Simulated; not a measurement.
## From HSE06 to G0W0: BiOCl (P4/nmm)

How far does one-shot GW move the HSE06 gap of BiOCl (P4/nmm)?

Method: HSE06, then G0W0 on it, plane waves, PAW.

**Experimental background.**

- Gap 3.44 eV: optical gap from Tauc plot; UV-vis diffuse reflectance; powder (hydrothermal powder) (“Synergistic Piezo-Photocatalysis of BiOCl/NaNbO3 Heterojunction Piezoelectric Composite for High-Efficient Organic Pollutant Degradation”, 2022, pmc:8839476).

- Gap 3.36 eV: optical gap from Kubelka-Munk/Tauc analysis; UV-vis diffuse reflectance; powder (solvothermal hierarchical microspheres made without additive) (“Hydrothermal Crystallization of Bismuth Oxychlorides (BiOCl) Using Different Shape Control Reagents”, 2021, pmc:8123882).

Report form: the programs' logs are mostly left out.

In doubt: masses and optical values from hybrid runs of this build are listed as unsure (step 3), which bears on the screening that GW takes from such a start.

## 1. The structure

Symmetry: P4/nmm, No. 129, tetragonal system. Conventional cell: a = 3.886 Å, b = 3.886 Å, c = 7.349 Å, α = 90.00°, β = 90.00°, γ = 90.00°. Bi has 4 O at 2.31 Å and 4 Cl at 3.06 Å nearest. Cl has 4 Bi at 3.06 Å nearest. Nearest to O lie 4 Bi at 2.31 Å. Farther neighbours and most contacts between anions are not listed.

The cell and positions come from the Crystallography Open Database and are kept as given unless a step says otherwise. Spin-orbit coupling is left out unless a step names it. The default PAW set here is soft_2. Its files were made with PBE.

## 2. HSE06 levels on the mesh and at the corners of the zone

The screened hybrid is the usual rung above semilocal functionals: a quarter of exact exchange, cut off beyond a few ångström.

This step: DFT, HSE06, plane waves, PAW.

The input, input.yaml:

```yaml
crystal:
  lattice:
    - [3.88551, 0.0, 0.0]
    - [0.0, 3.88551, 0.0]
    - [0.0, 0.0, 7.3489]
  atoms:
    - { symbol: Bi, position: [0.5, 0.0, 0.32904] }
    - { symbol: Bi, position: [0.0, 0.5, 0.67096] }
    - { symbol: Cl, position: [0.0, 0.5, 0.1472] }
    - { symbol: Cl, position: [0.5, 0.0, 0.8528] }
    - { symbol: O, position: [0.0, 0.0, 0.5] }
    - { symbol: O, position: [0.5, 0.5, 0.5] }
kpoints:
  mp_grid: { grid: [4, 4, 2] }
  band_path:
    path:
      - [0.0, 0.0, 0.0]
      - [0.0, 0.5, 0.0]
      - [0.5, 0.5, 0.0]
      - [0.0, 0.0, 0.5]
      - [0.0, 0.5, 0.5]
      - [0.5, 0.5, 0.5]
      - [0.0, 0.4, 0.5]
    npoints: 1
hamiltonian:
  xc: hse06
scf:
  occupations: { method: fixed }
  n_extra_bands: 6
output:
  eigenvalues: true
```

Run with:

```bash
$ dft run input.yaml --threads 3 --pin off --max-ram 64512MiB --backend cuda --events-out ev --progress --plain --runs-dir out --devices 1 --max-vram 24GiB  # rebuilt from the run's record
```

It took 16 s on 1 × NVIDIA H100 80GB HBM3 (shared by 3 runs) with 3 threads of AMD EPYC 7R13 (Zen 3), shared host; peak memory 1.3 GiB.

This step gave:

```yaml
gap: 3.598 eV
valence_top_at: k = (0.000, 0.400, 0.500)
conduction_bottom_at: Z
least_direct_gap: 4.130 eV
exact_exchange_fraction: 0.25
```

The gap is indirect, with the least direct gap 0.53 eV higher.

## 3. G0W0 on the 4×4×2 mesh

G0W0 replaces the xc potential by the self-energy, built once from these orbitals. Only a window of levels is corrected, while the sums run over the empty bands that the input names.

This step: G0W0 on HSE06, plane waves, PAW.

input.yaml, the sections that differ from step 2:

```yaml
kpoints:
  mp_grid: { grid: [4, 4, 2] }
scf:
  occupations: { method: fixed }
gw:
  n_empty_bands: 878
  ecut_chi: 230.0
  qp_bands: [v2, c2]
  qp_kpoints: band_edges
  screening: { model: contour_deformation }
# crystal, hamiltonian: as in step 2
# output: removed
```

The job ended after 74 s (1 × NVIDIA H100 80GB HBM3 (shared by 3 runs) with 3 threads; peak memory 3 GiB).

Numbers from this step:

* bands summed: 906
* RPA ε∞ on this mesh (eigenvalues): 4.069, 4.966, 4.966
* plane waves in the screening matrix: 895
* q-points in the mesh: 32
* G0W0 gap on the mesh: 4.311 eV
* k of the valence top: 0, -0.5, 0
* k of the conduction bottom: 0, 0, -0.5
* starting gap on the mesh: 3.697 eV
* Z at the valence top: 0.7914
* Z at the conduction bottom: 0.8372
* least direct G0W0 gap on the computed points: 4.481 eV

The gap on the mesh goes from 3.70 eV to 4.31 eV, a correction of +0.61 eV. Between the two edge states, bare exchange in place of the xc potential would open the gap by 6.26 eV, and correlation takes back 5.65 eV. The start differs from the 3.60 eV found before because this mesh misses an edge.

Limits: finite bands, cutoff and mesh; no spin-orbit coupling; coarse k mesh. v1 is the top filled band, c1 the lowest empty one. Levels before and after the correction, in eV, zero at the valence-band top of each column:

```
       conduction bottom  valence top
HSE06               3.70         0.00
 G0W0               4.31         0.00
```

```
                  level  occupation  energy (eV)
HSE06     (0 0 -0.5) v2           2       -0.450
HSE06     (0 0 -0.5) v1           2       -0.433
HSE06     (0 0 -0.5) c1           0        3.697
HSE06     (0 0 -0.5) c2           0        4.163
HSE06  (0 -0.5 0) v2-v1           2        0.000
HSE06  (0 -0.5 0) c1-c2           0        5.784
 G0W0     (0 0 -0.5) v2           2       -0.169
 G0W0     (0 0 -0.5) v1           2       -0.583
 G0W0     (0 0 -0.5) c1           0        4.311
 G0W0     (0 0 -0.5) c2           0        4.718
 G0W0  (0 -0.5 0) v2-v1           2        0.000
 G0W0  (0 -0.5 0) c1-c2           0        6.473
```

The parts of the quasiparticle energy at the two band edges (eV; QP = start + Σx + Σc − Vxc):

```
 run               edge  start      Σx     Σc     Vxc     Z     QP
G0W0        valence top   7.12  -22.09   1.99  -19.60  0.79   6.62
G0W0  conduction bottom  10.82   -9.47  -3.65  -13.24  0.84  10.93
```

For a hybrid start, Vxc holds its share of exact exchange.

The mesh misses an edge: the HSE06 gap is 3.70 eV on it and 3.60 eV over the chosen points and its own mesh together. Taking the shift of +0.61 eV as rigid gives 4.21 eV for the zone.

## 4. Outcome

```json
{
 "HSE06 gap": "3.60 eV, indirect",
 "G0W0 gap on the mesh": "4.31 eV, from k = (0.000, -0.500, 0.000) to k = (0.000, 0.000, -0.500)",
 "G0W0 gap over the zone (rigid shift)": "4.21 eV",
 "GW settings": "4×4×2 mesh, 878 empty bands, screening to 230 eV",
 "known limits": "not at the basis limit; no spin-orbit coupling; coarse k mesh"
}
```

What this shows: The correction moves the gap on the mesh from 3.70 eV to 4.31 eV (+0.61 eV): the valence edge shifts by −0.50 eV and the conduction edge by +0.11 eV on the run's own scale. Z is 0.79 and 0.84 at the edges, as usual for well-defined quasiparticles. The GW step took 74 s, about 4.6 times the 16 s of the HSE06 step. Bands and cutoff are finite, so the gap is not at the basis limit. The miss can reach some tenths of an eV and take either sign; the mesh is an error of its own. Against experiment, by G0W0@HSE06: the gap of 4.21 eV lies +0.77 eV from the measured 3.44 eV (optical, 2022); the gap of 4.21 eV lies +0.85 eV from the measured 3.36 eV (optical, 2021). An exciton line or allowed optical edge lies below the quasiparticle gap by the binding energy; a forbidden edge can push the onset above it. The calculation has static nuclei and no excitons; a measured gap holds zero-point and thermal motion, which mostly lowers it. A miss this large is more than these effects usually give: tightly bound excitons can cover part of it, absorption edges can read low, one-shot GW can overshoot, and the runs shown don't tell these apart. With atoms this heavy the missing spin-orbit coupling can matter too. The 4×4×2 mesh is coarse for this cell (its supercell is 15 Å along the shortest edge). The RPA ε∞ on it, from the HSE06 start, is 4.07 and 4.97; such meshes misread the long-range screening, most where the gap is narrow. Where an edge is built on 6p states of lead, bismuth or thallium, scalar-relativistic gaps usually stand too wide, by a few tenths to over one eV.

[Paths, hosts, dates, memory and timing lines, banners, echoed tables and standing remarks are left out of the program output.]

[Logs are printed without paths, hosts, clocks, repeated set-up lines and the standing remarks that a program may print on its own settings, such as how far it seeks lower states.]

[Runs of the session that timed out or met a known fault of the program may be left out.]

[Cells called generated may have been cut or substituted from an entry of the Crystallography Open Database or the Materials Project.]

[Hosts, paths, dates, database ids (printed as entryN), source tags and the programs' standing remarks are cut or masked in the printed files.]
